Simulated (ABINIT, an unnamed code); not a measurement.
# Li2O (Fm-3m): bands and cutoff in G0W0 with ABINIT, part 2 of 2

What does each rung of G0W0 on Li2O (Fm-3m) buy?

ABINIT 10.8.3.22 (patched build); LDA and many-body steps on it, plane waves. Known limits of the many-body steps: not at the basis limit; coarse k mesh.

So far. Step 3 (Screening, 4×4×4 mesh, 15 bands, screening to 76.2 eV): Local fields lower ε∞ by 5 %. On a Γ-centred mesh this coarse the value itself is usually too large, while a short band sum pulls it down. Step 4 (15 bands, 76.2 eV): The gap on the mesh goes from 4.84 eV to 7.44 eV, a correction of +2.60 eV.

## (6) 35 bands, 141.5 eV

This step: G0W0 on LDA, plane waves, norm-conserving pseudopotentials.

File run.abi:

```
acell 3*1.0 Angstrom
rprim 
  -0.000000000000 2.305000000000 2.305000000000
  2.305000000000 0.000000000000 2.305000000000
  2.305000000000 2.305000000000 -0.000000000000
ntypat 2
znucl 3 8
natom 3
typat 1 1 2
xred 
  0.250000000000 0.250000000000 0.250000000000
  0.750000000000 0.750000000000 0.750000000000
  0.000000000000 0.000000000000 0.000000000000
pp_dirpath "pseudos"
pseudos "Li.upf, O.upf"
ecut 36
ngkpt 4 4 4
nshiftk 1
shiftk 0 0 0
kptopt 1
chksymbreak 0
istwfk *1
occopt 1
irdwfk 1
optdriver 4
nband 35
gwcalctyp 0
ecutsigx 36
symsigma 1
nkptgw 2
kptgw 
  0.0000000000 0.0000000000 0.0000000000
  0.5000000000 0.5000000000 0.0000000000
bdgw 
  4 10
  5 9
ecuteps 5.2
irdscr 1
ppmodel 1
indata_prefix "in"
outdata_prefix "out"
tmpdata_prefix "tmp"
```

Launch:

```bash
abinit run.abi > log
```

Numbers of over 12 decimals in the logs are rounded to 6 here.

The program printed:

```text
.Version 10.8.3.22 of ABINIT. v10.8.2 released Aug 2026.

 Symmetries : space group Fm -3 m (#225); Bravais cF (face-center cubic)
[... echo of the input left out ...]
== DATASET  1 ==================================================================
-   mpi_nproc: 1, omp_nthreads: -1 (-1 if OMP is not activated)

--- !DatasetInfo
iteration_state: {dtset: 1, }
dimensions: {natom: 3, nkpt: 8, mband: 35, nsppol: 1, nspinor: 1, nspden: 1, mpw: 1724, }
cutoff_energies: {ecut:  36.0, pawecutdg:  -1.0, }
electrons: {nelect:   1.20000000E+01, charge:   0.00000000E+00, occopt:   1.00000000E+00, tsmear:   1.00000000E-02, }

 SIGMA: Calculation of the GW corrections

 Based on a program developped by R.W. Godby, V. Olevano, G. Onida, and L. Reining.
 Incorporated in ABINIT by V. Olevano, G.-M. Rignanese, and M. Torrent.
.Using double precision arithmetic ; gwpc =  8

[... cell and pseudopotentials left out ...]
--------------------------------------------------------------------------------

 ==== K-mesh for the wavefunctions ====
 Number of points in the irreducible wedge :     8
[... list of points left out ...]
 Together with 48 symmetry operations and time-reversal symmetry
 yields    64 points in the full Brillouin Zone.

 ==== Q-mesh for screening function ====
 Number of points in the irreducible wedge :     8
[... list of points left out ...]
 Together with 48 symmetry operations and time-reversal symmetry
 yields    64 points in the full Brillouin Zone.

 vcoul_init : cutoff-mode = AUXILIARY_FUNCTION
 q-points for optical limit:   1
     1)      0.000010    0.000020    0.000030
 setmesh: FFT mesh size selected  =    36x   36x   36
          total number of points  =        46656

 Number of electrons calculated from density =   12.0000; Expected =   12.0000
[...]
number of omega for Sigma on real axis              0
 max omega for Sigma on real axis  [eV]           0.00
 zcut for avoiding poles [eV]                     0.10

 EPSILON^-1 parameters (SCR file):
 dimension of the eps^-1 matrix on file             89
 dimension of the eps^-1 matrix used                89
 number of plane-waves for wavefunctions          1687
 number of bands                                    35
 number of q-points in IBZ                           8
 number of frequencies                               2
 number of real frequencies                          1
 number of imag frequencies                          1

 matrix elements of self-energy operator (all in [eV])

 Perturbative Calculation

--- !SelfEnergy_ee
iteration_state: {dtset: 1, }
kpoint     : [   0.000,    0.000,    0.000, ]
spin       : 1
KS_gap     :    5.307
QP_gap     :    7.714
Delta_QP_KS:    2.408
data: !SigmaeeData |
     Band     E0 <VxcDFT>   SigX SigC(E0)      Z dSigC/dE  Sig(E)    E-E0       E
        4   0.575 -19.074 -24.686   4.251   0.790  -0.265 -20.149  -1.076  -0.500
        5   0.575 -19.074 -24.686   4.251   0.790  -0.265 -20.149  -1.076  -0.500
        6   0.575 -19.074 -24.686   4.251   0.790  -0.265 -20.149  -1.076  -0.500
[...]
--- !SelfEnergy_ee
iteration_state: {dtset: 1, }
kpoint     : [   0.500,    0.500,    0.000, ]
spin       : 1
KS_gap     :    6.272
QP_gap     :    8.888
Delta_QP_KS:    2.615
data: !SigmaeeData |
     Band     E0 <VxcDFT>   SigX SigC(E0)      Z dSigC/dE  Sig(E)    E-E0       E
[...]
8  13.891 -12.976  -5.959  -4.215   0.813  -0.230 -10.698   2.278  16.169
        9  13.891 -12.976  -5.959  -4.215   0.813  -0.230 -10.698   2.278  16.169

== END DATASET(S) ==============================================================
================================================================================

 -outvars: echo values of variables after computation  --------
           etotal      0.0000000000E+00
            nband          35
             nkpt           8
          spgroup         225
 [... the other variables as echoed above ...]

 Calculation completed.
```

This step gave:

```
G0W0 gap on the points computed              : 7.258 eV
starting gap on the mesh                     : 4.840 eV
k of the valence top                         : 0, 0, 0
k of the conduction bottom                   : 0.5, 0.5, 0
Z at the valence top                         : 0.79
Z at the conduction bottom                   : 0.859
least direct G0W0 gap on the computed points : 7.714 eV
```

Against G0W0 in ABINIT (4×4×4 mesh, 15 bands, screening to 76.2 eV, Godby-Needs plasmon pole), the gap moves by −0.179 eV.

## (7) Screening, 4×4×4 mesh, 79 bands, screening to 217.7 eV

This step: RPA screening on LDA, plane waves, norm-conserving pseudopotentials.

Edit run.abi of step 6 so:

```diff
@@ -24,17 +24,8 @@
 irdwfk 1
-optdriver 4
-nband 35
-gwcalctyp 0
-ecutsigx 36
-symsigma 1
-nkptgw 2
-kptgw 
-  0.0000000000 0.0000000000 0.0000000000
-  0.5000000000 0.5000000000 0.0000000000
-bdgw 
-  4 10
-  5 9
-ecuteps 5.2
-irdscr 1
-ppmodel 1
+optdriver 3
+nband 79
+ecuteps 8
+inclvkb 2
+awtr 1
+symchi 1
 indata_prefix "in"
```

Launch:

```bash
abinit run.abi > log
```

The program printed:

```text
.Version 10.8.3.22 of ABINIT. v10.8.2 released Aug 2026.

 Symmetries : space group Fm -3 m (#225); Bravais cF (face-center cubic)
[... echo of the input left out ...]
== DATASET  1 ==================================================================
-   mpi_nproc: 1, omp_nthreads: -1 (-1 if OMP is not activated)

--- !DatasetInfo
iteration_state: {dtset: 1, }
dimensions: {natom: 3, nkpt: 8, mband: 79, nsppol: 1, nspinor: 1, nspden: 1, mpw: 1724, }
cutoff_energies: {ecut:  36.0, pawecutdg:  -1.0, }
[...]
--------------------------------------------------------------------------------
[... chi0 elements left out ...]
 For q-point:  0.000010 0.000020 0.000030
  dielectric constant =   2.8265
  dielectric constant without local fields =   3.0944

  Average fulfillment of the sum rule on Im[epsilon] for q-point    1 :     73.62  [%]
[... wings left out ...]
  q-point number  2        q = ( 0.250000, 0.000000, 0.000000) [r.l.u.]
--------------------------------------------------------------------------------
[... chi0 elements left out ...]
  Average fulfillment of the sum rule on Im[epsilon] for q-point    2 :     85.50  [%]

 [... 6 further q-points ...]
```

Numbers from this step:

```
ε∞ with local fields, on this mesh, along the program's q direction : 2.826
the same without local fields                                       : 3.094
plasma frequency                                                    : 25.99 eV
plane waves in the screening matrix                                 : 169
```

## (8) 79 bands, 217.7 eV

This step: G0W0 on LDA, plane waves, norm-conserving pseudopotentials.

Edit run.abi of step 7 so:

```diff
@@ -24,8 +24,17 @@
 irdwfk 1
-optdriver 3
+optdriver 4
 nband 79
+gwcalctyp 0
+ecutsigx 36
+symsigma 1
+nkptgw 2
+kptgw 
+  0.0000000000 0.0000000000 0.0000000000
+  0.5000000000 0.5000000000 0.0000000000
+bdgw 
+  4 10
+  5 9
 ecuteps 8
-inclvkb 2
-awtr 1
-symchi 1
+irdscr 1
+ppmodel 1
 indata_prefix "in"
```

Launch:

```bash
abinit run.abi > log
```

The program printed:

```text
.Version 10.8.3.22 of ABINIT. v10.8.2 released Aug 2026.

 Symmetries : space group Fm -3 m (#225); Bravais cF (face-center cubic)
[... echo of the input left out ...]
== DATASET  1 ==================================================================
-   mpi_nproc: 1, omp_nthreads: -1 (-1 if OMP is not activated)

--- !DatasetInfo
iteration_state: {dtset: 1, }
dimensions: {natom: 3, nkpt: 8, mband: 79, nsppol: 1, nspinor: 1, nspden: 1, mpw: 1724, }
cutoff_energies: {ecut:  36.0, pawecutdg:  -1.0, }
[...]
Band     E0 <VxcDFT>   SigX SigC(E0)      Z dSigC/dE  Sig(E)    E-E0       E
[...]
8  13.891 -12.976  -5.959  -4.522   0.821  -0.217 -10.926   2.050  15.941
        9  13.891 -12.976  -5.959  -4.522   0.821  -0.217 -10.926   2.050  15.941

== END DATASET(S) ==============================================================
================================================================================

 -outvars: echo values of variables after computation  --------
           etotal      0.0000000000E+00
            nband          79
             nkpt           8
          spgroup         225
 [... the other variables as echoed above ...]

 Calculation completed.
```

Numbers from this step:

```yaml
g0w0_gap_on_the_points_computed: 7.404 eV
starting_gap_on_the_mesh: 4.840 eV
k_of_the_valence_top: 0, 0, 0
k_of_the_conduction_bottom: 0.5, 0.5, 0
least_direct_g0w0_gap_on_the_computed_points: 7.883 eV
```

Against G0W0 in ABINIT (4×4×4 mesh, 35 bands, screening to 141.5 eV, Godby-Needs plasmon pole), the gap moves by +0.146 eV.

## (9) Side by side

| run | mesh | bands | screening cutoff (eV) | DFT gap (eV) | gap on the mesh (eV) | direct (eV) | ε∞ used |
| --- | --- | --- | --- | --- | --- | --- | --- |
| 15 bands, 76.2 eV | 4×4×4 | 15 | 76.2 | 4.840 | 7.437 | 7.807 | 2.84 |
| 35 bands, 141.5 eV | 4×4×4 | 35 | 141.5 | 4.840 | 7.258 | 7.714 | 2.83 |
| 79 bands, 217.7 eV | 4×4×4 | 79 | 217.7 | 4.840 | 7.404 | 7.883 | 2.83 |

## (10) Outcome

```yaml
15_bands_76p2_ev: 7.437 eV
35_bands_141p5_ev: 7.258 eV
79_bands_217p7_ev: 7.404 eV
known_limits: not at the basis limit; coarse k mesh
```

**Reading.** From the first rung to the last the gap moves by −0.03 eV. The gap turns back along the series, so no limit is drawn from it. In the G0W0 runs levels were corrected at 2 k points alone, so a gap called «on the mesh» is the least over those, and an edge elsewhere would be missed. The 4×4×4 mesh is coarse for this cell, which bears on the long-range parts of exchange and screening.

[Paths, hosts, dates, memory and timing lines, banners, echoed tables and standing remarks are left out of the program output.]

[Logs are printed without paths, hosts, clocks, repeated set-up lines and the standing remarks that a program may print on its own settings, such as how far it seeks lower states.]

[Runs of the session that timed out or met a known fault of the program may be left out.]

[Hosts, paths, dates, database ids (printed as entryN), source tags and the programs' standing remarks are cut or masked in the printed files.]

[G0W0 gaps are taken among the corrected bands and points alone; a level outside them can change the order at an edge.]

[Where the unnamed code stands beside ABINIT at settings called matched, ABINIT's density can come from a denser mesh and the files from another edition; pairs whose starting gaps differed by over 0.03 eV were left out, so agreement reads better than it is.]
